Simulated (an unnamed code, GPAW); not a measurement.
## TePdS (model structure): what the settings do to the optical spectrum

Aim: to see which settings the spectrum of TePdS (model structure) depends on. The cell was made here by substitution or stacking, whether or not such a phase is known. The cell is first relaxed with the unnamed code.

Method: DFT, RPBE, plane-wave PAW (GPAW data sets), scalar-relativistic, RPA, optical limit, in GPAW 26.7.0.

Most raw output is cut from this account.

## (1) Set-up

The cell holds 3 atoms: 1 Te, 1 Pd and 1 S. Its edges and angles: a = 3.794 Å, b = 3.794 Å, c = 28.949 Å, α = 90.0°, β = 90.0°, γ = 120.0°. All Se replaced by S in a single layer of TePdSe. Vacuum lies along c. The height across the vacuum is the one that the program set for its solve, not the one typed.

## (2) Relaxation

Spectra hang on bond lengths, so the cell is first brought to its minimum.

This step: DFT, RPBE, plane-wave PAW, default files, scalar-relativistic, relaxation (unnamed code).

input.yaml reads:

```yaml
crystal:
  lattice:
    - [3.7938896042, 0.0, 0.0]
    - [-1.8969448021, 3.2856047764, 0.0]
    - [0.0, 0.0, 18.66527267]
  atoms:
    - { symbol: Te, position: [0.6666666667, 0.3333333333, 0.56896872] }
    - { symbol: Pd, position: [0.0, 0.0, 0.49652134] }
    - { symbol: S, position: [0.3333333333, 0.6666666667, 0.43103128] }
  periodic: [true, true, false]
kpoints:
  mp_grid: { grid: [7, 7, 1] }
scf:
  occupations: { method: fermi_dirac, width: 0.05 }
hamiltonian:
  xc: rpbe
output:
  forces: true
  stress: true
relax:
  f_tol: 0.02
  max_steps: 50
  cell: {}
```

The run is started by

```bash
dft run input.yaml --threads 1 --pin off --max-ram 4096MiB --backend cpu --events-out ev --progress --plain --runs-dir out
```

It took 35 s on 1 thread of Arm Neoverse V2, shared host; peak memory 0.49 GiB.

With the open boundary the program solves in a cell lengthened to 28.9 Å along the normal; volumes below are of that cell.

The steps of the relaxation:

| step | energy less that of the first step (eV) | largest force component (eV/Å) | volume (Å³) |
| --- | --- | --- | --- |
| 1 | 0.0000 | 1.0530 | 360.86 |
| 2 | -0.0286 | 0.6934 | 368.65 |
| 3 | -0.0667 | 0.1739 | 369.35 |
| 4 | -0.0679 | 0.0164 | 369.00 |
| 5 | -0.0680 | 0.0032 | 369.46 |
| 6* | -0.0683 | 0.0031 | 369.46 |

Relaxation steps marked * repeat the geometry before them on a plane-wave basis chosen anew for their cell, so energy and pressure can jump there.

The run keeps the 6 symmetry operations that it works with, so distortions that break them were not tested.

```csv
cell as run,before,after,change
a (Å),3.794,3.839,+1.2 %
b (Å),3.794,3.839,+1.2 %
```

The atoms that moved most (Å, along periodic axes as changes of fractional coordinates times the final cell, across vacuum about the mean position):

```csv
atom,dx,dy,dz,length
Pd2,0.000,0.000,-0.047,0.047
Te1,0.000,0.000,0.046,0.046
```

The relaxed structure:

```
Te Pd S
1.0
     3.83881    0.00000    0.00000
    -1.91940    3.32451    0.00000
     0.00000    0.00000   28.94928
Te Pd S
1 1 1
Direct
  0.66667 0.33333 0.36843
  0.00000 0.00000 0.31852
  0.33333 0.66667 0.27794
```

The relaxation ends with a largest force component of 0.0031 eV/Å.

## (3) Ground state

The self-consistent density comes first; it also tells whether there is a gap, which decides the occupations and the need for a Drude term.

This step: DFT, RPBE, plane-wave PAW (GPAW data sets), scalar-relativistic, ground state (GPAW 26.7.0).

The cell differs from the one that the last finished run ended in (c 28.949 → 18.665 Å).

gs.py reads:

```python
from ase import Atoms
from ase.dft.bandgap import bandgap
from gpaw import GPAW, PW, FermiDirac

atoms = Atoms(['Te', 'Pd', 'S'],
              cell=[[3.838809520102, -0.000000000029, 0.000000000000],
                    [-1.919404760026, 3.324506564712, 0.000000000000],
                    [0.000000000000, 0.000000000000, 18.665272670000]],
              scaled_positions=[[0.666666666667, 0.333333333333, 0.570171328800],
                                [1.000000000000, 1.000000000000, 0.492763063400],
                                [0.333333333333, 0.666666666667, 0.429828671200]],
              pbc=[True, True, False])
atoms.calc = GPAW(mode=PW(400), xc='RPBE', kpts={'size': (7, 7, 1), 'gamma': True},
                  occupations=FermiDirac(0.05), maxiter=150, txt='gs.txt')
print('energy (eV)', atoms.get_potential_energy())
print('Fermi level (eV)', atoms.calc.get_fermi_level())
print('valence electrons', atoms.calc.get_number_of_electrons())
print('gap (eV)', bandgap(atoms.calc, output=None)[0])
print('direct gap (eV)', bandgap(atoms.calc, direct=True, output=None)[0])
atoms.calc.write('gs.gpw')
```

The run is started by

```bash
OMP_NUM_THREADS=1 python gs.py
```

Numbers from this step:

- energy: -10.36 eV
- Fermi energy: -1.792 eV
- gap on the k-mesh: 0.5613 eV
- direct gap on the mesh: 1.001 eV
- electrons: 28

There is a gap, 0.56 eV on this mesh (points off the mesh can give less), so no carriers' term is needed.

## (4) Bands for the response

At the fixed density, many empty bands are solved on the mesh of the response, since the spectrum sums over them.

This step: DFT, RPBE, plane-wave PAW (GPAW data sets), scalar-relativistic, bands at fixed density (GPAW 26.7.0).

nscf.py reads:

```python
from ase.dft.bandgap import bandgap
from gpaw import GPAW, FermiDirac

calc = GPAW('gs.gpw').fixed_density(kpts={'size': (24, 24, 1), 'gamma': True}, nbands=59, convergence={'bands': 53},
                                    occupations=FermiDirac(0.001), txt='nscf.txt')
print('gap (eV)', bandgap(calc, output=None)[0])
print('direct gap (eV)', bandgap(calc, direct=True, output=None)[0])
print('top band over the Fermi level (eV)', min(calc.get_eigenvalues(kpt=k)[52] for k in range(len(calc.get_ibz_k_points()))) - calc.get_fermi_level())
calc.write('full.gpw', mode='all')
```

The run is started by

```bash
OMP_NUM_THREADS=1 python nscf.py
```

This step gave:

```
gap on the k-mesh      : 0.5085 eV
direct gap on the mesh : 0.7763 eV
```

## (5) Dielectric function, RPA

Transitions between filled and empty bands, summed over the zone, give the optical response, so mesh, band count and broadening shape it.

The induced potential is part of this response.

This step: DFT, RPBE, plane-wave PAW (GPAW data sets), scalar-relativistic, RPA, optical limit (GPAW 26.7.0).

df.py reads:

```python
from gpaw.response.df import DielectricFunction

df = DielectricFunction('full.gpw', frequencies={'type': 'nonlinear', 'domega0': 0.03, 'omega2': 8},
                        ecut=80,
                        eta=0.05,
                        nbands=53,
                        truncation='2D',
                        txt='df.txt')
for direction in ['x', 'z']:
    df.get_polarizability(xc='RPA', direction=direction, filename=f'df_{direction}.csv')
```

The run is started by

```bash
OMP_NUM_THREADS=1 python df.py
```

Numbers from this step:

* static polarisability along x: 12.52 Å

The absorbance of the free sheet, E ∥ x has structure finer than the step of the table below, so its rows give means over 0.5 eV, whole bins alone (the curve runs from 0 to 15.0 eV). Peaks (eV: height): 1.25: 11.1, 2.59: 11.5, 4.07: 6.24, 6.44: 10.6, 7.15: 11.2, 9.48: 7.83, 10.74: 9.13.

Sum at mesh points, not converged in k; values under the direct gap are tails of Lorentzian lines. Table of absorbance of the free sheet, E ∥ x by photon energy; means over each step:

```csv
photon energy (eV),"absorbance of the free sheet, E ∥ x (%)"
0.5,0.603
1.0,8.39
1.5,10.2
2.0,8.66
2.5,10.6
3.0,8.54
3.5,5.66
4.0,5.40
4.5,4.50
5.0,4.07
5.5,4.77
6.0,6.06
6.5,8.74
7.0,9.06
7.5,9.05
8.0,6.38
8.5,5.22
9.0,5.99
9.5,6.67
10.0,6.01
10.5,7.78
11.0,8.05
11.5,6.53
12.0,6.48
12.5,5.69
13.0,5.59
13.5,5.01
14.0,4.94
14.5,5.03
```

## (6) Tetrahedron sum

Another way to do the sum over the zone.

Changes to df.py since step 5:

```diff
@@ -7,4 +7,5 @@
                         truncation='2D',
+                        integrationmode='tetrahedron integration',
                         txt='df.txt')
-for direction in ['x', 'z']:
+for direction in ['x']:
     df.get_polarizability(xc='RPA', direction=direction, filename=f'df_{direction}.csv')
```

The run is started by

```bash
OMP_NUM_THREADS=1 python df.py
```

Numbers from this step:

```
static polarisability along x : 12.29 Å
```

The tetrahedron sum gives smoother curves; where it departs from the point sum, at least one of the two isn't converged on this mesh.

The absorbance of the free sheet has structure finer than the step of the table below, so its rows give means over 0.5 eV, whole bins alone (the curve runs from 0 to 15.0 eV). Peaks (eV: height): base run 1.25: 11.1, 2.59: 11.5, 4.07: 6.24, 6.44: 10.6, 7.15: 11.2, 9.48: 7.83, 10.74: 9.13; tetrahedron sum 1.45: 11.3, 2.66: 11.5, 4.56: 5.77, 6.44: 10.0, 7.10: 10.4, 9.48: 7.18, 10.81: 8.96.

The runs together. The absorbance of the free sheet by photon energy; means over each step:

```csv
photon energy (eV),base run (%),tetrahedron sum (%)
0.5,0.603,0.432
1.0,8.39,8.27
1.5,10.2,10.5
2.0,8.66,8.87
2.5,10.6,10.5
3.0,8.54,8.80
3.5,5.66,5.61
4.0,5.40,5.21
4.5,4.50,4.57
5.0,4.07,4.09
5.5,4.77,4.76
6.0,6.06,5.89
6.5,8.74,8.75
7.0,9.06,8.90
7.5,9.05,8.97
8.0,6.38,6.41
8.5,5.22,5.26
9.0,5.99,6.04
9.5,6.67,6.64
10.0,6.01,5.98
10.5,7.78,7.72
11.0,8.05,8.00
11.5,6.53,6.43
12.0,6.48,6.53
12.5,5.69,5.72
13.0,5.59,5.63
13.5,5.01,4.88
14.0,4.94,4.87
14.5,5.03,5.12
```

The static polarisability goes from 12.5 to 12.3 Å.

## (7) Scissors of 0.5 eV

The gap is opened by hand; the transitions move up and the static response falls.

Changes to df.py since step 6:

```diff
@@ -7,3 +7,3 @@
                         truncation='2D',
-                        integrationmode='tetrahedron integration',
+                        eshift=0.5,
                         txt='df.txt')
```

The run is started by

```bash
OMP_NUM_THREADS=1 python df.py
```

Read-outs, printed or worked out from the files:

- static polarisability along x: 9.463 Å

The absorbance of the free sheet has structure finer than the step of the table below, so its rows give means over 0.5 eV, whole bins alone (the curve runs from 0 to 15.0 eV). Peaks (eV: height): base run 1.25: 11.1, 2.59: 11.5, 4.07: 6.24, 6.44: 10.6, 7.15: 11.2, 9.48: 7.83, 10.74: 9.13; scissors of 0.5 eV 1.42: 13.4, 1.73: 15.1, 3.10: 13.8, 6.93: 11.5, 7.67: 11.8, 9.96: 8.01, 11.25: 9.56.

The runs together. Absorbance of the free sheet against photon energy; means over each step:

| photon energy (eV) | base run (%) | scissors of 0.5 eV (%) |
| --- | --- | --- |
| 0.5 | 0.603 | 0.0617 |
| 1.0 | 8.39 | 1.12 |
| 1.5 | 10.2 | 12.1 |
| 2.0 | 8.66 | 13.4 |
| 2.5 | 10.6 | 10.8 |
| 3.0 | 8.54 | 12.7 |
| 3.5 | 5.66 | 10.0 |
| 4.0 | 5.40 | 6.56 |
| 4.5 | 4.50 | 6.12 |
| 5.0 | 4.07 | 5.04 |
| 5.5 | 4.77 | 4.54 |
| 6.0 | 6.06 | 5.24 |
| 6.5 | 8.74 | 6.58 |
| 7.0 | 9.06 | 9.39 |
| 7.5 | 9.05 | 9.67 |
| 8.0 | 6.38 | 9.63 |
| 8.5 | 5.22 | 6.79 |
| 9.0 | 5.99 | 5.54 |
| 9.5 | 6.67 | 6.33 |
| 10.0 | 6.01 | 7.02 |
| 10.5 | 7.78 | 6.31 |
| 11.0 | 8.05 | 8.15 |
| 11.5 | 6.53 | 8.41 |
| 12.0 | 6.48 | 6.81 |
| 12.5 | 5.69 | 6.77 |
| 13.0 | 5.59 | 5.92 |
| 13.5 | 5.01 | 5.82 |
| 14.0 | 4.94 | 5.22 |
| 14.5 | 5.03 | 5.13 |

The static polarisability goes from 12.5 to 9.46 Å.

## (8) Fewer bands

Transitions reach only as high as the empty bands summed, and the bands left out also lower the static response.

Changes to df.py since step 7:

```diff
@@ -5,5 +5,4 @@
                         eta=0.05,
-                        nbands=53,
+                        nbands=27,
                         truncation='2D',
-                        eshift=0.5,
                         txt='df.txt')
```

The run is started by

```bash
OMP_NUM_THREADS=1 python df.py
```

Read-outs, printed or worked out from the files:

* static polarisability along x: 12.33 Å

The runs together. Absorbance of the free sheet against photon energy; read off at these points:

```
photon energy (eV)  base run (%)  fewer bands (%)
              0.00             0                0
              0.50         0.248            0.245
              1.00          7.98             7.90
              1.25          11.1             11.0
              1.50          10.3             10.2
              2.00          7.63             7.52
              2.50          10.5             10.4
              2.59          11.5             11.5
              3.00          8.31             8.47
              3.50          6.18             6.29
              4.00          5.48             5.56
              4.50          4.78             4.82
              5.00          4.63             4.72
              5.50          4.95                -
              6.00          5.86                -
              6.50          8.91                -
              7.00          8.70                -
              7.15          11.1                -
              7.50          9.65                -
              8.00          6.18                -
              8.50          4.91                -
              9.00          5.78                -
              9.50          7.69                -
             10.00          5.82                -
             10.50          7.70                -
             11.00          8.26                -
             11.50          6.42                -
             12.00          6.61                -
             12.50          6.07                -
             13.00          5.65                -
             13.50          4.97                -
             14.00          5.00                -
             14.50          4.94                -
```

The static polarisability goes from 12.5 to 12.3 Å.

## (9) Local-field cutoff, 130 eV

The size of the dielectric matrix is changed.

df.py reads:

```python
from gpaw.response.df import DielectricFunction

df = DielectricFunction('full.gpw', frequencies={'type': 'nonlinear', 'domega0': 0.03, 'omega2': 8},
                        ecut=130,
                        eta=0.05,
                        nbands=53,
                        truncation='2D',
                        txt='df.txt')
for direction in ['z']:
    df.get_polarizability(xc='RPA', direction=direction, filename=f'df_{direction}.csv')
```

The run is started by

```bash
OMP_NUM_THREADS=1 python df.py
```

The run ended with an error.

## (10) Result

Missteps, static runs and runs along another axis are left out of this table.

Results by setting:

```
no.                       run  static polarisability along x (Å)
  1  dielectric function, RPA                              12.52
  2           tetrahedron sum                              12.29
  3        scissors of 0.5 eV                              9.463
  4               fewer bands                              12.33
```

## (11) What came out

| Quantity | Value |
| --- | --- |
| static polarisability along x | 12.5 Å |

The static polarisability moves most in “scissors of 0.5 eV” (-24 %), “tetrahedron sum” (-2 %) and “fewer bands” (-2 %). On the mesh the gap is 0.51 eV and the least direct gap 0.78 eV, so on this mesh the band edges lie at different points. Across the runs of step 10 the static polarisability along x runs from 9.46 Å (scissors of 0.5 eV) to 12.5 Å (dielectric function, RPA). Excitons and phonon-assisted transitions are missing; RPBE gaps are as a rule too small, which pulls the onset down and the polarisability up. Spin-orbit coupling is left out although heavy atoms are present. GPAW gives the polarisability directly, with the Coulomb interaction cut off across the sheet. In this version of GPAW the matrix elements of the optical limit are incomplete, which can lower ε − 1 by up to a tenth where first-row anions or d states rule, and shift it by more in d metals. In the base run the sum runs over mesh points 0.08 Å⁻¹ apart with no interpolation, so peaks are partly noise of the mesh; over so small a direct gap single mesh points weigh heavily, so ε∞, n and their changes from run to run can be far off. Besides steps told in other documents, this task had 1 step that the program refused or didn't finish; those not told in a step above aren't shown.

[Machine, clock and banner lines and Python warnings are left out of the logs.]

[Logs are printed without paths, hosts, clocks, repeated set-up lines and the standing remarks that a program may print on its own settings, such as how far it seeks lower states.]

[Hosts, paths, dates, database ids (printed as entryN), source tags and the programs' standing remarks are cut or masked in the printed files.]
